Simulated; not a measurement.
# Charge state +3 of V_P in BP (F-43m), part 2 of 2

One charge state (+3) of a vacancy in BP (F-43m), run in a cell of 64 host atoms with 1 P taken out.

Plane-wave PAW DFT, r2SCAN; relaxation and single points of a defect supercell at fixed charge in a uniform background.

So far: Set-up; Relaxation, r2SCAN.

## (3) Levels and charges at this geometry

Level of this step: plane-wave PAW DFT, r2SCAN; single point of a charged defect supercell on the structure relaxed with r2SCAN; PAW set soft_1.

The relaxed structure is kept and the sampling changed to a 2×2×2 shifted mesh. This run also reports how far each state near the gap is spread.

The sampling is now a 2×2×2 shifted mesh.

qp3.point/input.yaml reads:

```yaml
crystal:
  checkpoint: "../qp3.relax.run"
  host: checkpoint
total_charge: 3
basis:
  ecutwfc: 500
  xc_grid: 2
hamiltonian:
  xc: r2scan
  pseudopotentials: { kind: paw, paw: { folder: soft_1 } }
kpoints:
  mp_grid: { grid: [2, 2, 2], shift: [0.5, 0.5, 0.5] }
scf:
  occupations: { method: fermi_dirac, width: 0.01 }
  max_iter: 60
output:
  forces: true
  eigenvalues: true
  charged_corrections:
    epsilon: 9.31
    static_epsilon: 9.42
    defect_position: [0.375, 0.375, 0.625]
  eigenstates: { localisation: true }
  populations: true
checkpoint:
  read: "../qp3.relax.run"
  write: "../qp3.point.run"
  compress: false
  write_wavefunctions: false
  write_every: 100000
```

On the command line:

```
$ dft run input.yaml --threads 4 --pin off --max-ram 7536MiB --backend cpu --events-out ev --progress --plain --runs-dir out
```

Numbers of over 12 decimals in the logs are rounded to 6 here.

The program printed:

```text
[...]
crystal.checkpoint: the structure is that of <dir>, a `relax` run, at its step 12: its result, under r2scan at a charge of 3 e; 63 atoms read, 0 with a starting moment; crystal.structure_sha256 for this input is
[...]
Crystal: 63 atoms, lattice volume = 746.819 Å³
Basis set: ecut = 500 eV, 18949 PW (Γ), exchange–correlation on 144×144×144 points (8 copies of the dense FFT grid, shifted against one another)
Bands: 187, of which v1, the nominal top of the filled ones, is band 124 counted from 1 (123 counted from 0)
Symmetry: 1 space group operations
[...]
k-points: 4 of 8 (time reversal used)
[...]
SCF iter   6: F=-28595.880439 eV  HF=-28595.880439 eV  |F-HF|=6.91e-11  |Δ(HF+E_count)|=   2.24e-8  Δρ=2.09e-6  dr2=4.64e-8  dr2_τ=1.29e-9  ethr=4.03e-11  ⟨swp⟩=7.2  Hψ=3365  notcnv=0
SCF 1 converged in 6 iterations: F = -28595.880439 eV  dr2 = 4.64e-8
[...]
SCF converged after 6 iterations
Free energy (F): -28595.880439 eV
[...]
Internal energy: -28595.880439 eV  (E = F + TS)
E sigma→0 (E₀):  -28595.880439 eV
Fermi energy:    8.546411 eV
[...]
--- Forces (eV/Å), atoms counted from 1 ---
  atom   1  B      0.06698714     0.06208147    -0.06588975
  atom   2  B      0.08973245     0.08995622    -0.06452312
  [... 3 atoms left out ...]
  atom   6  P     -0.07172939    -0.07141866     0.01480282
  [... 5 atoms left out ...]
  atom  12  B      0.01634942     0.01597499    -0.01423572
  [... 1 atom left out ...]
  atom  14  P     -0.00797247    -0.03960962     0.05034361
  [... 7 atoms left out ...]
  atom  22  P     -0.05052181    -0.00938128     0.03883064
  [... 3 atoms left out ...]
  atom  26  B      0.01502366     0.02122157    -0.02141699
  [... 1 atom left out ...]
  atom  28  P     -0.00968027    -0.05062675     0.03875032
  [... 1 atom left out ...]
  atom  30  P     -0.08724149    -0.03972848     0.04124041
  [... 10 atoms left out ...]
  atom  41  B      0.01828473     0.01913472    -0.00948958
  [... 14 atoms left out ...]
  atom  56  B      0.02172165     0.01646160    -0.02199343
  [... 3 atoms left out ...]
  atom  60  P     -0.03866577    -0.08757381     0.04082234
  [... 3 atoms left out ...]
  max |Σ_I F_I| component: 2.04e-3 eV/Å
--- Charged-cell corrections in eV (Makov–Payne, q = +3.000 e, ε = 9.310 of the electrons, 9.420 with the ions) ---
[...]
E_corr1          = +2.176612  (monopole, q²α_M/2εL)
  F Makov-Payne    = n/a  (the rows are of the electrons' constant alone; dft place-levels tells what screens the charge)
[...]
--- Band table (eV) ---
[...]
[... further k-points left out ...]
--- Löwdin populations: 63 sites ---
  site symbol       q [e]
     0      B      3.5966
     1      B      3.5782
  [... 3 atoms left out ...]
     5      P      4.2660
  [... 5 atoms left out ...]
    11      B      3.2915
  [... 1 atom left out ...]
    13      P      4.2658
  [... 7 atoms left out ...]
    21      P      4.2657
  [... 3 atoms left out ...]
    25      B      3.2837
  [... 1 atom left out ...]
    27      P      4.2658
  [... 1 atom left out ...]
    29      P      4.2624
  [... 10 atoms left out ...]
    40      B      3.2837
  [... 14 atoms left out ...]
    55      B      3.2838
  [... 3 atoms left out ...]
    59      P      4.2624
  [... 3 atoms left out ...]
  spilling = 0.008362 (of n_electrons = 248.000000)
```

The job ended after 62 s (4 threads of Arm Neoverse V1, shared host; peak memory 3.4 GiB; 4.1 min of CPU time).

Reading the cycles: dr2 is the Hartree energy of the density residual (eV), the measure of convergence; HF is the Harris–Foulkes estimate of the energy, which meets the free energy F at convergence.

Under r2SCAN at a 2×2×2 shifted mesh the largest force component on this structure is 0.09 eV/Å.

From eigenstates.tsv, first k-point; energies on the run's zero. The participation number counts the atoms that a state is spread over, of 63; bands count from 0.

```csv
spin,band,energy (eV),occupation,participation,largest share on,share
both,118,7.335,2.00,50.3,B35,0.04
both,119,7.571,2.00,42.9,P55,0.06
both,120,7.571,2.00,42.9,P55,0.06
both,121,7.706,2.00,52.2,B16,0.03
both,122,8.265,2.00,58.2,B3,0.03
both,123,8.266,2.00,58.1,B9,0.03
both,124,8.787,0.00,13.4,B26,0.15
both,125,9.791,0.00,5.3,B12,0.42
both,126,10.324,0.00,8.3,B41,0.31
both,127,10.324,0.00,8.3,B26,0.24
both,128,10.970,0.00,60.0,P21,0.02
```

Under r2SCAN at the first k-point of a 2×2×2 shifted mesh, the highest filled state is spread over 58 of 63 atoms, and the lowest empty one, 0.52 eV above it, is spread over 13 of 63 atoms.

Valence electrons by atom (Löwdin), nearest atoms first, with the excess over far atoms of the same element, which can also hold differences between inequivalent host sites (the log counts sites from 0):

```csv
atom,distance from the centre (Å),electrons,excess
B26,2.34,3.284,-0.300
B56,2.35,3.284,-0.300
B41,2.35,3.284,-0.301
B12,2.36,3.292,-0.293
P28,3.22,4.266,0.003
P6,3.22,4.266,0.003
P22,3.22,4.266,0.003
P30,3.22,4.262,0.000
```

From the caveats of place-levels on the r2SCAN run of this state at a 2×2×2 shifted mesh, each cut to its opening words:

- charge +3: it parts from the run at its places by a charge that spreads by about 1.8 Å along one vector (1.6 Å or more is wide), by its potential at epsilon 9.31, taken [...]
- charge +3: a band-filling correction moves a carrier to the host's band edge, which changes its energy by -1.823 eV

## (4) Results

| Item | Value |
| --- | --- |
| charge | +3 |
| total moment | none, the run has no spin polarisation |
| energy gained in the first finished relaxation of this state as set up | 2.75 eV, from the randomly displaced start |
| largest displacement from the ideal sites | 0.39 Å |
| atoms nearest to the centre | B 2.34, B 2.35, B 2.35, B 2.36, P 3.22, P 3.22, P 3.22, P 3.22, P 3.22, P 3.22, P 3.22, P 3.23, P 3.23, P 3.23 Å |
| highest filled state at the first k-point | spread over 58 of 63 atoms |
| lowest empty state at the first k-point | 0.52 eV above it, spread over 13 of 63 atoms |

In words: At charge +3 the cell relaxes by 2.75 eV from its start (a figure that depends in part on that start) in its first finished relaxation; after the last one (r2SCAN) atoms stand up to 0.39 Å from the ideal sites; at the first k-point the highest filled state is spread over 58 of 63 atoms and the lowest empty one lies 0.52 eV above it. place-levels (r2SCAN) holds charge +3 at 0 μB (lowest) and 2 μB (0.03 eV over the lowest), and puts (+3/+2) at -0.09 eV (with band filling) (no change of the lowest state) above the valence top, with a gap of 1.37 eV. The energy fell by 2.755 eV from the randomly displaced start; against the sites as typed, B12 ends farthest off, by 0.39 Å, once the mean shift is taken out. Against a neutral run at the same places, place-levels reads the difference in charge as wide (1.85 Å where it is widest against the cell, wide from 1.57 Å); the carrier so read can be that of either run. Under r2SCAN at a 2×2×2 shifted mesh, the place-levels run that reads this state adds a band-filling term of -1.82 eV, which it does where it finds carriers beyond a band edge of the host. Limits: r2SCAN makes the gap too small and tends to spread out bound carriers.

[Logs are printed without paths, hosts, clocks, repeated set-up lines and the standing remarks that a program may print on its own settings, such as how far it seeks lower states.]

[Hosts, paths, dates, database ids (printed as entryN), source tags and the programs' standing remarks are cut or masked in the printed files.]

[A defect's name tells the site on which it was built; relaxed atoms can leave that site.]

[For some hosts the program warned that the k-mesh of the response run may be too coarse for force constants and the static dielectric constant; such warnings are not shown here.]
